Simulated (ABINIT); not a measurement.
# SnSe2 (P-3m1): G0W0 in ABINIT against the bands in the screening, part 2 of 2

Wanted: the cheapest bands in the screening that holds the gap of SnSe2 (P-3m1).

ABINIT 10.8.3; PBE and many-body steps on it, plane waves. Known limits of the many-body steps: not at the basis limit; exchange with frozen shells missing; no spin-orbit coupling; coarse k mesh.

So far. Step 2 (Screening, 3×3×2 mesh, 31 bands, screening to 130.6 eV): Local fields lower ε∞ by 13 %. On a Γ-centred mesh this coarse the value itself is usually too large, while a short band sum pulls it down. Step 5 (43 bands): The gap on the mesh goes from 1.06 eV to 1.97 eV, a correction of +0.91 eV.

### Step 7. 112 bands

This step: G0W0 on PBE, plane waves, norm-conserving pseudopotentials.

Input file run.abi:

```
acell 3*1.0 Angstrom
rprim 
  3.810999999987 0.000000000003 0.000000000000
  -1.905499999996 3.300422813810 0.000000000000
  0.000000000000 0.000000000000 6.136000000000
ntypat 2
znucl 50 34
natom 3
typat 1 2 2
xred 
  0.000000000000 0.000000000000 0.000000000000
  0.333333333333 0.666666666667 0.249000000000
  0.666666666667 0.333333333333 0.751000000000
pp_dirpath "pseudos"
pseudos "Sn.upf, Se.upf"
ecut 39
ngkpt 3 3 2
nshiftk 1
shiftk 0 0 0
kptopt 1
chksymbreak 0
istwfk *1
occopt 1
irdwfk 1
optdriver 4
nband 112
gwcalctyp 0
ecutsigx 39
symsigma 1
nkptgw 1
kptgw 
  0.0000000000 0.0000000000 0.0000000000
bdgw 
  21 25
ecuteps 4.8
irdscr 1
ppmodel 1
indata_prefix "in"
outdata_prefix "out"
tmpdata_prefix "tmp"
```

On the command line:

```console
$ OMP_NUM_THREADS=1 mpirun -n 8 abinit run.abi > log
```

The log of the run:

```text
.Version 10.8.3 of ABINIT. v10.8.2 released Aug 2026.

 Symmetries : space group P-3 m 1 (#164); Bravais hP (primitive hexag.)
[... echo of the input left out ...]
== DATASET  1 ==================================================================
-   mpi_nproc: 8, omp_nthreads: 1 (-1 if OMP is not activated)

--- !DatasetInfo
iteration_state: {dtset: 1, }
dimensions: {natom: 3, nkpt: 6, mband: 112, nsppol: 1, nspinor: 1, nspden: 1, mpw: 6092, }
cutoff_energies: {ecut:  39.0, pawecutdg:  -1.0, }
[...]
23   3.798 -14.046 -17.403   2.249   0.787  -0.271 -14.918  -0.871   2.927
       24   4.861 -13.167 -10.116  -3.112   0.804  -0.244 -13.216  -0.049   4.812
       25   6.747 -11.004  -7.092  -3.874   0.809  -0.237 -10.973   0.030   6.777

== END DATASET(S) ==============================================================
================================================================================

 -outvars: echo values of variables after computation  --------
           etotal      0.0000000000E+00
            nband         112
             nkpt           6
          spgroup         164
 [... the other variables as echoed above ...]

 Calculation completed.
```

The job ended after 7 s (8 MPI ranks of Arm Neoverse N1, shared host; peak memory 1.3 GiB).

This step gave:

```yaml
g0w0_gap_on_the_points_computed: 1.885 eV
starting_gap_on_the_mesh: 1.063 eV
k_of_the_valence_top: 0, 0, 0
k_of_the_conduction_bottom: 0, 0, 0
least_direct_g0w0_gap_on_the_computed_points: 1.885 eV
```

Against the run before, the gap moves by −0.083 eV.

### Step 8. Screening, 3×3×2 mesh, 230 bands, screening to 130.6 eV

This step: RPA screening on PBE, plane waves, norm-conserving pseudopotentials.

run.abi: that of step 7 with these lines changed.

```diff
@@ -24,15 +24,8 @@
 irdwfk 1
-optdriver 4
-nband 112
-gwcalctyp 0
-ecutsigx 39
-symsigma 1
-nkptgw 1
-kptgw 
-  0.0000000000 0.0000000000 0.0000000000
-bdgw 
-  21 25
+optdriver 3
+nband 230
 ecuteps 4.8
-irdscr 1
-ppmodel 1
+inclvkb 2
+awtr 1
+symchi 1
 indata_prefix "in"
```

The log of the run:

```text
.Version 10.8.3 of ABINIT. v10.8.2 released Aug 2026.

 Symmetries : space group P-3 m 1 (#164); Bravais hP (primitive hexag.)
[... echo of the input left out ...]
== DATASET  1 ==================================================================
-   mpi_nproc: 8, omp_nthreads: 1 (-1 if OMP is not activated)

--- !DatasetInfo
iteration_state: {dtset: 1, }
dimensions: {natom: 3, nkpt: 6, mband: 230, nsppol: 1, nspinor: 1, nspden: 1, mpw: 6092, }
cutoff_energies: {ecut:  39.0, pawecutdg:  -1.0, }
[...]
--------------------------------------------------------------------------------
[... chi0 elements left out ...]
 For q-point:  0.000010 0.000020 0.000030
  dielectric constant =  20.2266
  dielectric constant without local fields =  23.0316

  Average fulfillment of the sum rule on Im[epsilon] for q-point    1 :     85.89  [%]
[... wings left out ...]
  q-point number  2        q = ( 0.333333, 0.000000, 0.000000) [r.l.u.]
--------------------------------------------------------------------------------
[... chi0 elements left out ...]
  Average fulfillment of the sum rule on Im[epsilon] for q-point    2 :     92.67  [%]

 [... 4 further q-points ...]
```

Wall time 59 s (8 MPI ranks); peak memory 1.9 GiB.

Numbers from this step:

```yaml
eps_infinity_with_local_fields_on_this_mesh_along_the_program_s_q_direction: 20.23
the_same_without_local_fields: 23.03
plasma_frequency: 28.67 eV
plane_waves_in_the_screening_matrix: 263
```

### Step 9. 230 bands

This step: G0W0 on PBE, plane waves, norm-conserving pseudopotentials.

run.abi: that of step 8 with these lines changed.

```diff
@@ -24,8 +24,15 @@
 irdwfk 1
-optdriver 3
-nband 230
+optdriver 4
+nband 112
+gwcalctyp 0
+ecutsigx 39
+symsigma 1
+nkptgw 1
+kptgw 
+  0.0000000000 0.0000000000 0.0000000000
+bdgw 
+  21 25
 ecuteps 4.8
-inclvkb 2
-awtr 1
-symchi 1
+irdscr 1
+ppmodel 1
 indata_prefix "in"
```

The log of the run:

```text
.Version 10.8.3 of ABINIT. v10.8.2 released Aug 2026.

 Symmetries : space group P-3 m 1 (#164); Bravais hP (primitive hexag.)
[... echo of the input left out ...]
== DATASET  1 ==================================================================
-   mpi_nproc: 8, omp_nthreads: 1 (-1 if OMP is not activated)

--- !DatasetInfo
iteration_state: {dtset: 1, }
dimensions: {natom: 3, nkpt: 6, mband: 112, nsppol: 1, nspinor: 1, nspden: 1, mpw: 6092, }
cutoff_energies: {ecut:  39.0, pawecutdg:  -1.0, }
[...]
23   3.798 -14.046 -17.403   2.193   0.789  -0.268 -14.964  -0.918   2.881
       24   4.861 -13.167 -10.116  -3.182   0.805  -0.243 -13.272  -0.105   4.756
       25   6.747 -11.004  -7.092  -3.931   0.810  -0.235 -11.019  -0.016   6.731

== END DATASET(S) ==============================================================
================================================================================

 -outvars: echo values of variables after computation  --------
           etotal      0.0000000000E+00
            nband         112
             nkpt           6
          spgroup         164
 [... the other variables as echoed above ...]

 Calculation completed.
```

Wall time 7 s (8 MPI ranks); peak memory 1.3 GiB; 56 s of CPU time.

This step gave:

```yaml
g0w0_gap_on_the_points_computed: 1.875 eV
starting_gap_on_the_mesh: 1.063 eV
k_of_the_valence_top: 0, 0, 0
k_of_the_conduction_bottom: 0, 0, 0
least_direct_g0w0_gap_on_the_computed_points: 1.875 eV
```

Against the run before, the gap moves by −0.010 eV.

### Step 10. The runs together

Times are wall times on 8 MPI ranks of Arm Neoverse N1, shared host, good to a factor of about two. A run's time includes the screening step that it read.

```csv
run,mesh,bands,screening cutoff (eV),DFT gap (eV),gap on the mesh (eV),direct (eV),ε∞ used,time
31 bands,3×3×2,112,130.6,1.063,2.114,2.114,19.68,14 s
43 bands,3×3×2,112,130.6,1.063,1.968,1.968,19.92,18 s
112 bands,3×3×2,112,130.6,1.063,1.885,1.885,20.16,36 s
230 bands,3×3×2,112,130.6,1.063,1.875,1.875,20.23,66 s
```

### Step 11. Results

| Property | Result |
| --- | --- |
| 31 bands | 2.114 eV |
| 43 bands | 1.968 eV |
| 112 bands | 1.885 eV |
| 230 bands | 1.875 eV |
| known limits | not at the basis limit; exchange with frozen shells missing; no spin-orbit coupling; coarse k mesh |

The setting moved: bands in the screening. From 31 bands to 230 bands the gap moves by −0.24 eV, for 4.7 times the time. It holds to 0.03 eV from 112 bands on. Bands and screening cutoff are coupled, so a series along one setting does not show full convergence. Bands and cutoff are finite, so the gap is not at the basis limit. The miss can reach some tenths of an eV and take either sign; the mesh is an error of its own. In the G0W0 runs levels were corrected at 1 k point alone, so a gap called «on the mesh» is the least over those, and an edge elsewhere would be missed. The 3×3×2 mesh is coarse for this cell, which bears on the long-range parts of exchange and screening. The norm-conserving file of at least one element keeps a d shell over frozen s and p shells of the same row. Exchange with those shells is missing from the self-energy, an error of 0.3 to 0.9 eV in cases checked, whose sign depends on which edge lies on those atoms. The many-body steps are scalar-relativistic: spin-orbit coupling is not in them.

[Paths, hosts, dates, memory and timing lines, banners, echoed tables and standing remarks are left out of the program output.]

[Logs are printed without paths, hosts, clocks, repeated set-up lines and the standing remarks that a program may print on its own settings, such as how far it seeks lower states.]

[Runs of the session that timed out or met a known fault of the program may be left out.]

[Hosts, paths, dates, database ids (printed as entryN), source tags and the programs' standing remarks are cut or masked in the printed files.]

[G0W0 gaps are taken among the corrected bands and points alone; a level outside them can change the order at an edge.]

[Where the unnamed code stands beside ABINIT at settings called matched, ABINIT's density can come from a denser mesh and the files from another edition; pairs whose starting gaps differed by over 0.03 eV were left out, so agreement reads better than it is.]
